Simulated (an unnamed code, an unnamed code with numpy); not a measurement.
# SiO2: deformation potentials from strained cells, part 2 of 2

Aim: how do the band edges of SiO2 move and split under small strains? The cell was relaxed beforehand at this level; its volume lies 2.3 % under that of the starting entry.

unnamed code; DFT PBEsol, scalar-relativistic, plane waves, PAW; PAW set soft_1.

So far. Step 5 (Strained cell: uniform, -0.5 %): The pressure is 4.83 GPa.

### 10. Strained cell: along z, +0.5 %

A stretch along z gives the potentials and stresses for that axis.

The cell differs from the one that the last finished run ended in (b 5.015 → 5.041 Å, c 4.495 → 4.518 Å).

input.yaml reads:

```yaml
crystal:
  lattice:
    - [4.0812800297, 0.0, 0.0]
    - [0.0, 5.0405631225, 0.0]
    - [0.0, 0.0, 4.5179086812]
  atoms:
    - { symbol: Si, position: [0.5, 0.3479215148, 0.75] }
    - { symbol: Si, position: [0.0, 0.1520784852, 0.25] }
    - { symbol: Si, position: [0.5, 0.6520784852, 0.25] }
    - { symbol: Si, position: [0.0, 0.8479215148, 0.75] }
    - { symbol: O, position: [0.2683884696, 0.6171584163, 0.580146032] }
    - { symbol: O, position: [0.7683884696, 0.8828415837, 0.419853968] }
    - { symbol: O, position: [0.2316115304, 0.8828415837, 0.080146032] }
    - { symbol: O, position: [0.7316115304, 0.6171584163, 0.919853968] }
    - { symbol: O, position: [0.2683884696, 0.3828415837, 0.080146032] }
    - { symbol: O, position: [0.7683884696, 0.1171584163, 0.919853968] }
    - { symbol: O, position: [0.2316115304, 0.1171584163, 0.580146032] }
    - { symbol: O, position: [0.7316115304, 0.3828415837, 0.419853968] }
kpoints:
  mp_grid: { grid: [4, 4, 4] }
hamiltonian:
  xc: pbesol
  pseudopotentials: { kind: paw, paw: { folder: soft_1 }, xc_functional: pbe }
scf:
  occupations: { method: gaussian, width: 0.01 }
  n_extra_bands: 11
output:
  forces: true
  stress: true
  eigenvalues: true
  eigenstates: { kpoints: [[0.0, 0.0, 0.0], [0.0, 0.0, 0.0]] }
  write_potential: true
  volumetric_format: npy
basis:
  ecutwfc: 600.0
relax:
  adjacent_minimum: "off"
  f_tol: 0.002
  max_steps: 30
```

Command:

```console
> dft run input.yaml --threads 4 --pin off --max-ram 16384MiB --backend cpu --events-out ev --progress --plain --runs-dir out
```

Numbers of over 12 decimals in the logs are rounded to 6 here.

The program printed:

```text
[...]
Crystal: 12 atoms, lattice volume = 92.942 Å³
Basis set: ecut = 600 eV, 3075 PW (Γ), exchange–correlation on 72×90×80 points (8 copies of the dense FFT grid, shifted against one another)
Bands: 43, of which v1, the nominal top of the filled ones, is band 32 counted from 1 (31 counted from 0)
Symmetry: 8 space group operations
[...]
- { symbol: O, position: [0.268579, 0.617291, 0.580220] }
    - { symbol: O, position: [0.768579, 0.882709, 0.419780] }
    - { symbol: O, position: [0.231421, 0.882709, 0.080220] }
    - { symbol: O, position: [0.731421, 0.617291, 0.919780] }
    - { symbol: O, position: [0.268579, 0.382709, 0.080220] }
    - { symbol: O, position: [0.768579, 0.117291, 0.919780] }
    - { symbol: O, position: [0.231421, 0.117291, 0.580220] }
    - { symbol: O, position: [0.731421, 0.382709, 0.419780] }
[key lines of the parts left out:]
SCF converged after 3 iterations
Free energy (F): -6985.089286 eV
Fermi energy:    12.880151 eV
P = ⅓ Tr σ = -1.6252 GPa (-16.252 kbar)
```

It took 12 s on 4 threads of Arm Neoverse V2, shared host; peak memory 0.54 GiB.

From the run's Fermi level; bands 1 to 32 are filled. Levels at the listed points:

```
k1  k2  k3  band 30 (eV)  band 31 (eV)  band 32 (eV)  band 33 (eV)  band 34 (eV)  band 35 (eV)
 0   0   0        -3.155        -3.138        -2.767         2.767         4.847         5.849
 0   0   0        -3.155        -3.138        -2.767         2.767         4.847         5.849
```

### 11. Strained cell: along z, -0.5 %

The same strain reversed: the difference of the two runs gives the linear term.

The cell differs from the one that the last finished run ended in (c 4.518 → 4.473 Å).

Edit input.yaml of step 10 so:

```diff
@@ -4,3 +4,3 @@
     - [0.0, 5.0405631225, 0.0]
-    - [0.0, 0.0, 4.5179086812]
+    - [0.0, 0.0, 4.4729543659]
   atoms:
```

The program printed:

```text
[...]
Crystal: 12 atoms, lattice volume = 92.017 Å³
Basis set: ecut = 600 eV, 3049 PW (Γ), exchange–correlation on 72×90×72 points (8 copies of the dense FFT grid, shifted against one another)
Bands: 43, of which v1, the nominal top of the filled ones, is band 32 counted from 1 (31 counted from 0)
Symmetry: 8 space group operations
[...]
- { symbol: O, position: [0.268209, 0.617005, 0.580082] }
    - { symbol: O, position: [0.768209, 0.882995, 0.419918] }
    - { symbol: O, position: [0.231791, 0.882995, 0.080082] }
    - { symbol: O, position: [0.731791, 0.617005, 0.919918] }
    - { symbol: O, position: [0.268209, 0.382995, 0.080082] }
    - { symbol: O, position: [0.768209, 0.117005, 0.919918] }
    - { symbol: O, position: [0.231791, 0.117005, 0.580082] }
    - { symbol: O, position: [0.731791, 0.382995, 0.419918] }
[key lines of the parts left out:]
SCF converged after 4 iterations
Free energy (F): -6985.089201 eV
Fermi energy:    13.121448 eV
P = ⅓ Tr σ = 1.6765 GPa (16.765 kbar)
```

It took 9.5 s on 4 threads; peak memory 0.53 GiB; 36 s of CPU time.

From the run's Fermi level; bands 1 to 32 are filled. Levels at the listed points:

```
k1  k2  k3  band 30 (eV)  band 31 (eV)  band 32 (eV)  band 33 (eV)  band 34 (eV)  band 35 (eV)
 0   0   0        -3.271        -3.202        -2.872         2.872         4.754         5.918
 0   0   0        -3.271        -3.202        -2.872         2.872         4.754         5.918
```

### 12. Deformation potentials

Levels of different cells share no zero. Differences between bands need none; single edges are taken against the potential at the nuclei.

This step: DFT PBEsol, scalar-relativistic, plane waves, PAW; PAW set soft_1 (unnamed code with numpy post-processing).

Numbers from this step:

| Property | Result |
| --- | --- |
| modulus for uniform scaling (Voigt) | 311.3 GPa |
| conduction volume potential | -16.42 eV, from the electrostatic potential at the nuclei |
| valence volume potential | 0.975 eV, from the electrostatic potential at the nuclei |
| longitudinal constants | 535.8, 586.6, 656.8 GPa, along x, y and z of the run's Cartesian frame, ions relaxed |
| effective acoustic potentials | 16.46, 3.99 eV, electrons and holes, as the scattering model takes them: the volume part, with a shear part where a uniaxial potential or b and d were obtained; below cubic symmetry the r.m.s. over the strain directions that were run, each counted once |
| bulk modulus | 309.6 GPa |
| volume deformation potential of the gap | -17.39 eV, dE_gap/dlnV |
| pressure coefficient of the gap | 54.8 meV/GPa |

Central differences at +-0.005; hydro per unit volume strain; mean over a degenerate set; potential at the nuclei: smooth potential under a Gaussian of 0.2 Å, mean over atoms; neither reference gives absolute potentials. Deformation, by row:

```
strain        band  point  kx (Å⁻¹)  ky (Å⁻¹)  kz (Å⁻¹)  dE/d(strain), from the electrostatic potential at the nuclei (eV)  the same from the deepest semicore band (eV)  lowest branch less the mean (eV)  highest branch less the mean (eV)
 hydro  conduction      Γ         0         0         0                                                             -16.42                                             -                                 -                                  -
 hydro     valence      Γ         0         0         0                                                              0.975                                             -                                 -                                  -
    xx  conduction      Γ         0         0         0                                                             -15.24                                             -                                 -                                  -
    xx     valence      Γ         0         0         0                                                             -4.438                                             -                                 -                                  -
    yy  conduction      Γ         0         0         0                                                             -15.98                                             -                                 -                                  -
    yy     valence      Γ         0         0         0                                                              4.365                                             -                                 -                                  -
    zz  conduction      Γ         0         0         0                                                             -18.03                                             -                                 -                                  -
    zz     valence      Γ         0         0         0                                                                  3                                             -                                 -                                  -
```

One per cent more volume, by uniform scaling, moves the gap of 5.64 eV by -174 meV.

### 13. Results

| Quantity | Value |
| --- | --- |
| modulus for uniform scaling (Voigt) | 311.3 GPa |
| conduction volume potential | -16.42 eV, from the electrostatic potential at the nuclei |
| valence volume potential | 0.975 eV, from the electrostatic potential at the nuclei |
| longitudinal constants | 535.8, 586.6, 656.8 GPa, along x, y and z of the run's Cartesian frame, ions relaxed |
| effective acoustic potentials | 16.46, 3.99 eV, electrons and holes, as the scattering model takes them: the volume part, with a shear part where a uniaxial potential or b and d were obtained; below cubic symmetry the r.m.s. over the strain directions that were run, each counted once |
| bulk modulus | 309.6 GPa |
| volume deformation potential of the gap | -17.39 eV, dE_gap/dlnV |
| pressure coefficient of the gap | 54.8 meV/GPa |

**Reading.** The gap changes by -17.39 eV per unit of uniform volume strain, and by 55 meV per GPa of hydrostatic pressure. Uniform shrinking of the cell opens the gap. Differences between bands need no reference. Shifts of a single edge depend on the reference, and the one used here is not absolute. The PAW files were made for PBE, whichever functional acts on the valence electrons.

[Launcher and loader lines and one remark on files are left out of these logs.]

[Logs are printed without paths, hosts, clocks, repeated set-up lines and the standing remarks that a program may print on its own settings, such as how far it seeks lower states.]

[Hosts, paths, dates, database ids (printed as entryN), source tags and the programs' standing remarks are cut or masked in the printed files.]
